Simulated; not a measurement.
**Fe_B in BP (F-43m), charge 0**

One charge state (0) of a substitutional impurity in BP (F-43m), run in a cell of 54 host atoms with 1 B taken out and 1 Fe put in.

Main program and level: unnamed code; plane-wave PAW DFT, r2SCAN; relaxation and single points of a defect supercell.

## (1) The starting structure

The cell holds 54 atoms: 26 B, 27 P and 1 Fe. Its edges and angles: a = 9.623 Å, b = 9.623 Å, c = 9.623 Å, α = 60.0°, β = 60.0°, γ = 60.0°. It derives from BP (space group F-43m). Nearest the centre at fractional (0.667, 0.333, 0.667): Fe47 at 0.00 Å, P22 at 1.96 Å, P40 at 1.96 Å, P24 at 1.96 Å, P28 at 1.96 Å, B41 at 3.21 Å, B35 at 3.21 Å, B29 at 3.21 Å.

Known beforehand: the electronic dielectric constant, 9.31, and the static one, 9.42, computed on the host (DFPT, PBEsol, on the r2SCAN cell), and a cell off the functional's own equilibrium shifts the ionic part.

The cell's shortest repeat is 9.6 Å.

Spin is on, and the cell's moment is fixed at 1 μB.

## (2) Geometry, r2SCAN

Random displacements of about 0.05 Å break the site symmetry at the start, so that the relaxation can reach a distorted minimum if there is one. Forces are taken on a 2×2×2 shifted mesh. The electron count is odd, so at least one spin is unpaired; this run locks the moment at 1 μB.

File q0_M1.relax/input.yaml:

```yaml
crystal:
  lattice:
    - [0.0, 6.80455623, 6.80455623]
    - [6.80455623, 0.0, 6.80455623]
    - [6.80455623, 6.80455623, 0.0]
  atoms:
    - { symbol: B, position: [0.0, 0.0, 0.0] }
    - { symbol: P, position: [0.25, 0.25, 0.25] }
    - { symbol: B, position: [0.0, 0.0, 0.33333333] }
    - { symbol: P, position: [0.25, 0.25, 0.58333333] }
    - { symbol: B, position: [0.0, 0.0, 0.66666667] }
    - { symbol: P, position: [0.25, 0.25, 0.91666667] }
    - { symbol: B, position: [0.0, 0.33333333, 0.0] }
    - { symbol: P, position: [0.25, 0.58333333, 0.25] }
    - { symbol: B, position: [0.0, 0.33333333, 0.33333333] }
    - { symbol: P, position: [0.25, 0.58333333, 0.58333333] }
    - { symbol: B, position: [0.0, 0.33333333, 0.66666667] }
    - { symbol: P, position: [0.25, 0.58333333, 0.91666667] }
    - { symbol: B, position: [0.0, 0.66666667, 0.0] }
    - { symbol: P, position: [0.25, 0.91666667, 0.25] }
    - { symbol: B, position: [0.0, 0.66666667, 0.33333333] }
    - { symbol: P, position: [0.25, 0.91666667, 0.58333333] }
    - { symbol: B, position: [0.0, 0.66666667, 0.66666667] }
    - { symbol: P, position: [0.25, 0.91666667, 0.91666667] }
    - { symbol: B, position: [0.33333333, 0.0, 0.0] }
    - { symbol: P, position: [0.58333333, 0.25, 0.25] }
    - { symbol: B, position: [0.33333333, 0.0, 0.33333333] }
    - { symbol: P, position: [0.58333333, 0.25, 0.58333333] }
    - { symbol: B, position: [0.33333333, 0.0, 0.66666667] }
    - { symbol: P, position: [0.58333333, 0.25, 0.91666667] }
    - { symbol: B, position: [0.33333333, 0.33333333, 0.0] }
    - { symbol: P, position: [0.58333333, 0.58333333, 0.25] }
    - { symbol: B, position: [0.33333333, 0.33333333, 0.33333333] }
    - { symbol: P, position: [0.58333333, 0.58333333, 0.58333333] }
    - { symbol: B, position: [0.33333333, 0.33333333, 0.66666667] }
    - { symbol: P, position: [0.58333333, 0.58333333, 0.91666667] }
    - { symbol: B, position: [0.33333333, 0.66666667, 0.0] }
    - { symbol: P, position: [0.58333333, 0.91666667, 0.25] }
    - { symbol: B, position: [0.33333333, 0.66666667, 0.33333333] }
    - { symbol: P, position: [0.58333333, 0.91666667, 0.58333333] }
    - { symbol: B, position: [0.33333333, 0.66666667, 0.66666667] }
    - { symbol: P, position: [0.58333333, 0.91666667, 0.91666667] }
    - { symbol: B, position: [0.66666667, 0.0, 0.0] }
    - { symbol: P, position: [0.91666667, 0.25, 0.25] }
    - { symbol: B, position: [0.66666667, 0.0, 0.33333333] }
    - { symbol: P, position: [0.91666667, 0.25, 0.58333333] }
    - { symbol: B, position: [0.66666667, 0.0, 0.66666667] }
    - { symbol: P, position: [0.91666667, 0.25, 0.91666667] }
    - { symbol: B, position: [0.66666667, 0.33333333, 0.0] }
    - { symbol: P, position: [0.91666667, 0.58333333, 0.25] }
    - { symbol: B, position: [0.66666667, 0.33333333, 0.33333333] }
    - { symbol: P, position: [0.91666667, 0.58333333, 0.58333333] }
    - { symbol: Fe, position: [0.66666667, 0.33333333, 0.66666667], spin: 1.0 }
    - { symbol: P, position: [0.91666667, 0.58333333, 0.91666667] }
    - { symbol: B, position: [0.66666667, 0.66666667, 0.0] }
    - { symbol: P, position: [0.91666667, 0.91666667, 0.25] }
    - { symbol: B, position: [0.66666667, 0.66666667, 0.33333333] }
    - { symbol: P, position: [0.91666667, 0.91666667, 0.58333333] }
    - { symbol: B, position: [0.66666667, 0.66666667, 0.66666667] }
    - { symbol: P, position: [0.91666667, 0.91666667, 0.91666667] }
  host:
    repeats: [3, 3, 3]
    atoms:
      - { symbol: B, position: [0.0, 0.0, 0.0] }
      - { symbol: P, position: [0.75, 0.75, 0.75] }
basis:
  ecutwfc: 500
  xc_grid: 2
hamiltonian:
  xc: r2scan
  pseudopotentials: { kind: paw, paw: { folder: soft_1 } }
kpoints:
  mp_grid: { grid: [2, 2, 2], shift: [0.5, 0.5, 0.5] }
magnetization:
  spin_polarized: true
  initial_magnetization: 1
  spin_locking: { lock_magnetization: hard }
scf:
  occupations: { method: fixed }
  max_iter: 100
output:
  forces: true
  charged_corrections:
    epsilon: 9.31
    static_epsilon: 9.42
    defect_position: [0.666667, 0.333333, 0.666667]
relax:
  f_tol: 0.02
  max_steps: 80
  random_displacement: { amplitude: 0.05, seed: 8530 }
checkpoint:
  write: "../q0_M1.relax.run"
  compress: false
  write_wavefunctions: true
  write_every: 100000
```

Launch:

```console
$ dft run input.yaml --threads 4 --pin off --max-ram 7536MiB --backend cpu --events-out ev --progress --plain --runs-dir out
```

Numbers of over 12 decimals in the logs are rounded to 6 here.

The log of the run:

```text
[... repeated set-up lines and file paths are left out, and long positions are rounded to six places ...]
Warning: This run holds its total moment fixed (magnetization.spin_locking.lock_magnetization: hard) and mixes its density by anderson or broyden (scf.mixing.algorithm, typed or taken by auto). [...]
Engine: dft, aarch64-unknown-linux-gnu
Pseudopotentials: kind: paw
Pseudopotential: B, paw, valence charge 3, recommended cutoff 500 eV (meta_gga), soft_1/B.paw
Pseudopotential: P, paw, valence charge 5, recommended cutoff 500 eV (meta_gga), soft_1/P.paw
Pseudopotential: Fe, paw, valence charge 16, recommended cutoff 500 eV (meta_gga), soft_1/Fe.paw
Functional definition: r2SCAN
  parameter k0 = 0.174
  parameter k1 = 0.065
  parameter a1 = 4.9479
  exchange = r2scan_x(k0 = k0, k1 = k1, a1 = a1)
  correlation = r2scan_c
Crystal: 54 atoms, lattice volume = 630.129 Å³
Basis set: ecut = 500 eV, 16049 PW (Γ), exchange–correlation on 144×144×144 points (8 copies of the dense FFT grid, shifted against one another)
Bands: 169, of which v1, the nominal top of the filled ones, is band 115 counted from 1 (114 counted from 0)
Symmetry: 1 space group operations
k-points: 4 of 8 (time reversal used)
Non-local potential: B, projectors of the file, l = 0: 2, l = 1: 2, l = 2: 1
Non-local potential: P, projectors of the file, l = 0: 2, l = 1: 2, l = 2: 1
Non-local potential: Fe, projectors of the file, l = 0: 3, l = 1: 2, l = 2: 3, l = 3: 1
PAW form: soft (Blöchl's): semilocal exchange-correlation on the pseudo side does not see the compensation charge
PAW frozen core: B, regenerated for the run's functional (the file was generated under x = pbe(κ = 0.804, μ = 0.219515), c = pbe(β = 0.066725))
PAW frozen core: P, regenerated for the run's functional (the file was generated under x = pbe(κ = 0.804, μ = 0.219515), c = pbe(β = 0.066725))
PAW frozen core: Fe, regenerated for the run's functional (the file was generated under x = pbe(κ = 0.804, μ = 0.219515), c = pbe(β = 0.066725))
PAW one-centre angular grid: B, 302 points (default); XC on 223 of its mesh's 2233 points in the sphere
PAW one-centre angular grid: P, 302 points (default); XC on 160 Gauss nodes
PAW one-centre angular grid: Fe, 590 points (default); XC on 160 Gauss nodes
Initial density: superposition of atomic densities (chi_scale 0.1, normalization cell)
Starting moments: Σ|m| = 1 μB on 1 of 54 sites
Initial wavefunctions: pseudopotential atomic-orbital guess
Functional: x = r2scan, c = r2scan; τ floored in thin density (d = 2e-4 eV/Å³)
SCF iter   1: F=—  HF=-29085.483993 eV  |F-HF|=—  |Δ(HF+E_count)|=         —  Δρ=5.07e-2 (↑4.42e-2 ↓5.07e-2)  dr2=6.61e1  dr2_τ=1.45e0  dr2_m=2.85e-1  M=1.000 μB ∫|m|=1.027 μB  β_m=1.20  ethr=3.10e-3  ⟨swp⟩=5.8  Hψ=4824  notcnv=0  defer=400
preconditioner: auto → Resta (q_TF=auto, 2.305 Å⁻¹)  ε∞=4.6  [insulator: Δε(μ)=0.118 eV  Ē_g=11.513 eV  n_scr=136 (ndim 8)  ℏωp=22.0 eV  f_vac=0.000  ε∞_Penn≈4.6]
spin=Collinear: Resta preconditioning applied to the charge; magnetization (m = ρ↑ − ρ↓) channel mixes plain (no charge-response kernel on spin).
SCF iter   2: F=—  HF=-29079.136061 eV  |F-HF|=—  |Δ(HF+E_count)|=    6.35e0  Δρ=4.15e-2 (↑3.86e-2 ↓4.15e-2)  dr2=3.75e1  dr2_τ=1.39e-1  dr2_m=3.14e-2  M=1.000 μB ∫|m|=1.117 μB  β_m=1.20  ethr=3.10e-3  ⟨swp⟩=5.0  Hψ=2504  notcnv=0  defer=411  κ⁻¹=1.0e0(r=1)
SCF iter   3: F=—  HF=-29076.898380 eV  |F-HF|=—  |Δ(HF+E_count)|=    2.24e0  Δρ=2.58e-2 (↑2.58e-2 ↓2.58e-2)  dr2=1.88e1  dr2_τ=3.72e-2  dr2_m=1.24e-3  M=1.000 μB ∫|m|=1.133 μB  β_m=1.20  ethr=3.10e-3  ⟨swp⟩=4.0  Hψ=2414  notcnv=0  defer=409  κ⁻¹=4.7e-2(r=2)
SCF iter   4: F=—  HF=-29074.577292 eV  |F-HF|=—  |Δ(HF+E_count)|=    2.32e0  Δρ=8.30e-3 (↑8.30e-3 ↓7.70e-3)  dr2=1.44e0  dr2_τ=6.21e-3  dr2_m=1.49e-2  M=1.000 μB ∫|m|=1.193 μB  β_m=1.20  ethr=3.10e-3  ⟨swp⟩=3.0  Hψ=2124  notcnv=0  defer=408  κ⁻¹=6.4e-3(r=3)
SCF iter   5: F=—  HF=-29074.580920 eV  |F-HF|=—  |Δ(HF+E_count)|=   3.63e-3  Δρ=4.33e-3 (↑4.27e-3 ↓4.33e-3)  dr2=4.94e-1  dr2_τ=1.31e-3  dr2_m=8.81e-4  M=1.000 μB ∫|m|=1.167 μB  β_m=1.20  ethr=6.27e-4  ⟨swp⟩=2.0  Hψ=989  notcnv=0  defer=416  κ⁻¹=1.3e-3(r=4)
SCF iter   6: F=—  HF=-29074.572172 eV  |F-HF|=—  |Δ(HF+E_count)|=   8.75e-3  Δρ=1.10e-3 (↑1.10e-3 ↓1.03e-3)  dr2=2.07e-2  dr2_τ=3.79e-4  dr2_m=2.78e-4  M=1.000 μB ∫|m|=1.150 μB  β_m=1.20  ethr=2.16e-4  ⟨swp⟩=3.0  Hψ=1886  notcnv=0  defer=419  κ⁻¹=2.0e-4(r=5)
SCF iter   7: F=—  HF=-29074.577528 eV  |F-HF|=—  |Δ(HF+E_count)|=   5.36e-3  Δρ=7.47e-4 (↑7.17e-4 ↓7.47e-4)  dr2=8.70e-3  dr2_τ=1.85e-4  dr2_m=2.43e-5  M=1.000 μB ∫|m|=1.157 μB  β_m=1.20  ethr=9.04e-6  ⟨swp⟩=3.0  Hψ=1885  notcnv=0  defer=420  κ⁻¹=1.0e-5(r=6)
SCF iter   8: F=—  HF=-29074.580942 eV  |F-HF|=—  |Δ(HF+E_count)|=   3.41e-3  Δρ=2.75e-4 (↑1.78e-4 ↓2.75e-4)  dr2=7.24e-4  dr2_τ=1.03e-5  dr2_m=8.39e-5  M=1.000 μB ∫|m|=1.165 μB  β_m=1.20  ethr=3.80e-6  ⟨swp⟩=3.0  Hψ=2380  notcnv=0  defer=420  κ⁻¹=9.9e-7(r=7)
SCF iter   9: F=—  HF=-29074.581296 eV  |F-HF|=—  |Δ(HF+E_count)|=   3.54e-4  Δρ=9.05e-5 (↑9.05e-5 ↓8.66e-5)  dr2=2.03e-4  dr2_τ=9.85e-7  dr2_m=5.43e-7  M=1.000 μB ∫|m|=1.159 μB  β_m=1.20  ethr=3.16e-7  ⟨swp⟩=2.0  Hψ=1893  notcnv=0  defer=420  κ⁻¹=4.8e-7(r=8)
SCF iter  10: F=—  HF=-29074.581331 eV  |F-HF|=—  |Δ(HF+E_count)|=   3.52e-5  Δρ=3.36e-5 (↑3.36e-5 ↓2.03e-5)  dr2=1.98e-5  dr2_τ=2.41e-7  dr2_m=1.20e-6  M=1.000 μB ∫|m|=1.158 μB  β_m=1.20  ethr=8.88e-8  ⟨swp⟩=2.4  Hψ=1844  notcnv=0  defer=420  κ⁻¹=2.2e-7(r=8)
SCF iter  11: F=-29074.581330 eV  HF=-29074.581333 eV  |F-HF|=2.51e-6  |Δ(HF+E_count)|=   1.51e-6  Δρ=1.16e-5 (↑1.10e-5 ↓1.16e-5)  dr2=3.35e-6  dr2_τ=7.66e-8  dr2_m=1.64e-8  M=1.000 μB ∫|m|=1.158 μB  ethr=4.37e-9  ⟨swp⟩=4.5  Hψ=3675  notcnv=0
SCF 1 converged in 11 iterations: F = -29074.581330 eV  dr2 = 3.35e-6
  greatest PAW one-centre occupation: 1.001 electrons in one spin orbital (limit 2), on the Fe atom at site 46 (counted from 0), in its partial waves of l = 1
relax step   1: F+E_penalty+E_count = -29074.58133000 eV  Δ(F+E_penalty+E_count) = +0.000e0 eV  max|allowed force component| = 3.166e0 eV/Å  Δτ_max = 0.0000 Å  (11 SCF iters, dr2 threshold 1.00e-5 eV, accepted)
[... the SCF cycles and remarks between the steps are left out from here to the last step ...]
relax step   2: F+E_penalty+E_count = -29076.49756659 eV  Δ(F+E_penalty+E_count) = -1.916e0 eV  max|allowed force component| = 1.025e0 eV/Å  Δτ_max = 0.1272 Å  (10 SCF iters, dr2 threshold 1.00e-4 eV, accepted)
relax step   3: F+E_penalty+E_count = -29076.84271992 eV  Δ(F+E_penalty+E_count) = -3.452e-1 eV  max|allowed force component| = 1.968e-1 eV/Å  Δτ_max = 0.0408 Å  (7 SCF iters, dr2 threshold 6.57e-5 eV, accepted)
relax step   4: F+E_penalty+E_count = -29076.84813686 eV  Δ(F+E_penalty+E_count) = -5.417e-3 eV  max|allowed force component| = 3.549e-2 eV/Å  Δτ_max = 0.0113 Å  (9 SCF iters, dr2 threshold 2.42e-6 eV, accepted)
SCF iter   1: F=—  HF=-29076.848253 eV  |F-HF|=—  |Δ(HF+E_count)|=         —  Δρ=1.36e-4 (↑8.87e-5 ↓1.36e-4)  dr2=1.91e-4  dr2_τ=1.41e-4  dr2_m=9.09e-6  M=1.000 μB ∫|m|=1.385 μB  β_m=1.20  ethr=6.69e-7  ⟨swp⟩=5.0  Hψ=2738  notcnv=0  defer=420
SCF iter   2: F=—  HF=-29076.848587 eV  |F-HF|=—  |Δ(HF+E_count)|=   3.34e-4  Δρ=8.82e-5 (↑8.82e-5 ↓7.94e-5)  dr2=9.93e-5  dr2_τ=1.12e-6  dr2_m=5.58e-7  M=1.000 μB ∫|m|=1.385 μB  β_m=1.20  ethr=8.33e-8  ⟨swp⟩=2.6  Hψ=2349  notcnv=0  defer=419  κ⁻¹=1.0e0(r=1)
SCF iter   3: F=—  HF=-29076.848372 eV  |F-HF|=—  |Δ(HF+E_count)|=   2.15e-4  Δρ=6.99e-5 (↑6.59e-5 ↓6.99e-5)  dr2=8.52e-5  dr2_τ=6.24e-7  dr2_m=1.24e-7  M=1.000 μB ∫|m|=1.386 μB  β_m=1.20  ethr=4.33e-8  ⟨swp⟩=2.4  Hψ=1803  notcnv=0  defer=419  κ⁻¹=2.2e-1(r=2)
SCF iter   4: F=—  HF=-29076.848374 eV  |F-HF|=—  |Δ(HF+E_count)|=   2.25e-6  Δρ=4.20e-5 (↑4.20e-5 ↓4.12e-5)  dr2=1.90e-5  dr2_τ=2.91e-7  dr2_m=9.41e-8  M=1.000 μB ∫|m|=1.386 μB  β_m=1.20  ethr=3.72e-8  ⟨swp⟩=2.0  Hψ=1057  notcnv=0  defer=419  κ⁻¹=1.9e-2(r=3)
SCF iter   5: F=—  HF=-29076.848383 eV  |F-HF|=—  |Δ(HF+E_count)|=   8.99e-6  Δρ=1.08e-5 (↑1.08e-5 ↓1.07e-5)  dr2=1.91e-6  dr2_τ=1.51e-8  dr2_m=2.96e-8  M=1.000 μB ∫|m|=1.387 μB  β_m=1.20  ethr=8.28e-9  ⟨swp⟩=2.2  Hψ=1884  notcnv=0  defer=419  κ⁻¹=6.6e-4(r=4)
SCF iter   6: F=—  HF=-29076.848385 eV  |F-HF|=—  |Δ(HF+E_count)|=   1.39e-6  Δρ=4.89e-6 (↑4.89e-6 ↓4.44e-6)  dr2=3.16e-7  dr2_τ=2.88e-9  dr2_m=2.24e-8  M=1.000 μB ∫|m|=1.387 μB  β_m=1.20  ethr=8.35e-10  ⟨swp⟩=2.5  Hψ=1895  notcnv=0  defer=419  κ⁻¹=3.5e-4(r=5)
SCF iter   7: F=—  HF=-29076.848385 eV  |F-HF|=—  |Δ(HF+E_count)|=   5.01e-7  Δρ=2.04e-6 (↑1.90e-6 ↓2.04e-6)  dr2=3.91e-8  dr2_τ=8.56e-10  dr2_m=7.19e-9  M=1.000 μB ∫|m|=1.387 μB  β_m=1.20  ethr=4.37e-11  ⟨swp⟩=5.0  Hψ=3968  notcnv=0  κ⁻¹=5.1e-5(r=6)
SCF iter   8: F=—  HF=-29076.848385 eV  |F-HF|=—  |Δ(HF+E_count)|=   1.35e-7  Δρ=1.32e-6 (↑1.32e-6 ↓1.23e-6)  dr2=1.35e-8  dr2_τ=3.11e-10  dr2_m=3.43e-9  M=1.000 μB ∫|m|=1.387 μB  β_m=1.20  ethr=1.71e-11  ⟨swp⟩=4.9  Hψ=3456  notcnv=0  κ⁻¹=1.1e-5(r=7)
SCF iter   9: F=-29076.848385 eV  HF=-29076.848385 eV  |F-HF|=3.22e-8  |Δ(HF+E_count)|=   1.06e-7  Δρ=5.17e-7 (↑4.71e-7 ↓5.17e-7)  dr2=1.59e-9  dr2_τ=2.88e-11  dr2_m=9.53e-10  M=1.000 μB ∫|m|=1.387 μB  ethr=5.91e-12  ⟨swp⟩=5.0  Hψ=3490  notcnv=0
SCF 5 converged in 9 iterations: F = -29076.848385 eV  dr2 = 1.59e-9
relax step   5: F+E_penalty+E_count = -29076.84838548 eV  Δ(F+E_penalty+E_count) = -2.486e-4 eV  max|allowed force component| = 6.635e-3 eV/Å  Δτ_max = 0.0029 Å  (9 SCF iters, accepted)
NSCF: frozen V_eff on 4 k-points
the band table was solved once a step of the walk had ended and its energy, with any forces and stress, was formed, with the checks that follow a solve (8120 applications of the Hamiltonian). They found nothing against the state; [...]
iter 1 solved again at ethr=1.00e-12 eV; its pass at ethr=3.10e-3 eV (dr2=1.62e-9 eV) is discarded
SCF iter   1: F=—  HF=-29076.848385 eV  |F-HF|=—  |Δ(HF+E_count)|=         —  Δρ=5.16e-7 (↑4.71e-7 ↓5.16e-7)  dr2=1.59e-9  dr2_τ=2.89e-11  dr2_m=9.49e-10  M=1.000 μB ∫|m|=1.387 μB  β_m=1.20  ethr=1.00e-12  ⟨swp⟩=2.6  Hψ=4734  notcnv=0
SCF iter   2: F=-29076.848385 eV  HF=-29076.848385 eV  |F-HF|=2.36e-8  |Δ(HF+E_count)|=   1.17e-8  Δρ=4.45e-7 (↑4.45e-7 ↓3.85e-7)  dr2=7.84e-10  dr2_τ=1.51e-11  dr2_m=7.32e-10  M=1.000 μB ∫|m|=1.388 μB  ethr=1.00e-12  ⟨swp⟩=3.0  Hψ=2325  notcnv=0
SCF 6 converged in 2 iterations: F = -29076.848385 eV  dr2 = 7.84e-10
NSCF: frozen V_eff on 4 k-points
the band table was solved once a step of the walk had ended and its energy, with any forces and stress, was formed, with the checks that follow a solve (4999 applications of the Hamiltonian). They found nothing against the state; [...]
SCF converged after 2 iterations
Stability not checked: this state was not tested for a lower state beside it, because the mixer in use, unlike msr1, does not test its closes by its own steps (another_mixer; see scf.mixing.algorithm and scf.lower_state_search)
Magnetization: 1.0000 μB (115.0000 up, 114.0000 down)
Absolute magnetization: 1.3926 μB (∫|ρ↑−ρ↓|, with the PAW one-centre terms)
Spin contamination: 0.0966 ħ² per cell (⟨S²⟩ above its minimum at these occupations)
Per-site moments (μB) at R_I (Å): [(9.671515877754131e-5, 0.809167), (0.000151239, 0.803814), (0.000139054, 0.809365), [... 51 left out ...]
Free energy (F): -29076.848385 eV
Harris-Foulkes:  -29076.848385 eV  (|F-HF|=2.36e-8)
Internal energy: -29076.848385 eV  (E = F + TS)
E sigma→0 (E₀):  -29076.848385 eV
Fermi energy:    10.346596 (↑ 10.346596, ↓ 9.170087) eV
--- Per-component energies (eV) ---
  E_band       = 181.229786
  E_kinetic    = 3560.140501
  E_local      = -5701.896722  (includes V_loc(G=0)·N_el)
  E_nonlocal   = 1338.210382
  E_hartree    = 2267.690746
  E_xc         = -2819.439659
  E_vxc        = -3065.819904  (∫ρ·V_xc dr)
  E_paw        = -18750.358831  (= ΣΔE_a)
  E_vpaw       = -628.239120  (= ΣTr[D̂ρ^β])
  E_aug_tail   = -0.001149  (compensation charges beyond the density's cutoff)
  E_vtau       = 143.454370  (kinetic-family band-sum trace: ∫τ·v_τ [+ j·A + Jᵃ·Aᵃ] dr)
  E_ewald      = -8967.971940
  E_core_change = -3.221712  (= ΣΔE_core)
  E_smearing   = -0.000000  (= −TS)
  E_closure    = -0.000000  (closes the sum)
  Σ components = -29076.848385   (vs F -29076.848385, Δ=0.00e0)
--- Forces (eV/Å), atoms counted from 1 ---
  atom   1  B     -0.00290217     0.00089167    -0.00115382
  atom   2  P     -0.00163329    -0.00029445     0.00235811
  [... 19 atoms left out ...]
  atom  22  P      0.00544692     0.00304074    -0.00328294
  [... 1 atom left out ...]
  atom  24  P     -0.00326673    -0.00549299     0.00145374
  atom  25  B      0.00179919     0.00095041    -0.00180047
  [... 2 atoms left out ...]
  atom  28  P      0.00366879    -0.00012767    -0.00038751
  atom  29  B     -0.00663156     0.00078650    -0.00014757
  [... 5 atoms left out ...]
  atom  35  B     -0.00066961    -0.00033589     0.00060093
  [... 4 atoms left out ...]
  atom  40  P     -0.00026832     0.00518830     0.00162161
  atom  41  B      0.00095794    -0.00477651     0.00040464
  [... 3 atoms left out ...]
  atom  45  B      0.00111832     0.00085763    -0.00038830
  [... 1 atom left out ...]
  atom  47  Fe    -0.00402513    -0.00075954     0.00182222
  [... 7 atoms left out ...]
  max |Σ_I F_I| component: 2.35e-3 eV/Å
--- Band table (eV; the first three rows and the last of 8) ---
  k-point 0 ↑: bands = ["-80.5028", "-45.3014", "-45.2991", "-45.2620", [... 161 left out ...] "15.8188", "15.8191", "15.9700", "16.0702"]
  k-point 1 ↑: bands = ["-80.5028", "-45.3014", "-45.2991", "-45.2620", [... 161 left out ...] "15.7319", "15.8571", "15.8575", "16.0747"]
  [... further k-points left out ...]
--- Relaxed structure (5 steps of the walk, 5 accepted, 0 SCFs on fresh bases) ---
  F+E_penalty+E_count = -29076.84838548 eV   max|allowed force component| = 6.635e-3 eV/Å
  atoms:
    - { symbol: B, position: [-0.000382, 1.3716797608654595e-5, -2.7825816051432387e-5] }
    - { symbol: P, position: [0.249708, 0.249875, 0.250105] }
    [... 19 atoms left out ...]
    - { symbol: P, position: [0.578388, 0.245414, 0.578615] }
    [... 1 atom left out ...]
    - { symbol: P, position: [0.576950, 0.243972, 0.933701] }
    - { symbol: B, position: [0.330342, 0.333578, 0.002062] }
    [... 2 atoms left out ...]
    - { symbol: P, position: [0.576981, 0.600212, 0.577303] }
    - { symbol: B, position: [0.331013, 0.333621, 0.666877] }
    [... 5 atoms left out ...]
    - { symbol: B, position: [0.330340, 0.668770, 0.666867] }
    [... 4 atoms left out ...]
    - { symbol: P, position: [0.933066, 0.244057, 0.577321] }
    - { symbol: B, position: [0.666571, -0.001937, 0.666872] }
    [... 3 atoms left out ...]
    - { symbol: B, position: [0.666561, 0.333599, 0.331325] }
    [... 1 atom left out ...]
    - { symbol: Fe, position: [0.667008, 0.334159, 0.667629] }
    [... 7 atoms left out ...]
```

Run time: 11 min. Hardware: 4 threads of Arm Neoverse N1, shared host; peak memory 3.7 GiB.

Relaxation path:

| step | energy less that of the first step (eV) | largest force component (eV/Å) |
| --- | --- | --- |
| 1 | 0.0000 | 3.1662 |
| 2 | -1.9162 | 1.0254 |
| 3 | -2.2614 | 0.1968 |
| 4 | -2.2668 | 0.0355 |
| 5 | -2.2671 | 0.0066 |

The atoms that moved most (Å, from the sites as typed, ahead of the random displacement, the mean shift of all atoms taken out):

```csv
atom,dx,dy,dz,length
P24,0.075,0.075,-0.082,0.134
P28,0.074,-0.082,0.074,0.132
P40,-0.082,0.073,0.073,0.132
P22,-0.064,-0.063,-0.063,0.110
B37,-0.004,0.016,-0.017,0.023
B35,0.015,-0.017,-0.004,0.023
B25,0.015,-0.004,-0.017,0.023
B9,-0.017,-0.004,0.015,0.023
```

The largest force component ends at 0.0066 eV/Å, within the tolerance of 0.02 eV/Å. The energy fell by 2.27 eV, counted from the randomly displaced start.

Neighbours of Fe47 at the end:

```
atom  distance (Å)
 P28         2.091
 P40         2.091
 P24         2.091
 P22         2.093
 B43         3.214
 B53         3.214
 B11         3.214
 B25         3.229
 B37         3.230
 B35         3.230
  B5         3.231
 B51         3.231
  B9         3.232
 B29         3.240
 B41         3.240
 B45         3.241
```

[end of part 1 of 2]

[Logs are printed without paths, hosts, clocks, repeated set-up lines and the standing remarks that a program may print on its own settings, such as how far it seeks lower states.]

[Hosts, paths, dates, database ids (printed as entryN), source tags and the programs' standing remarks are cut or masked in the printed files.]

[A defect's name tells the site on which it was built; relaxed atoms can leave that site.]

[For some hosts the program warned that the k-mesh of the response run may be too coarse for force constants and the static dielectric constant; such warnings are not shown here.]
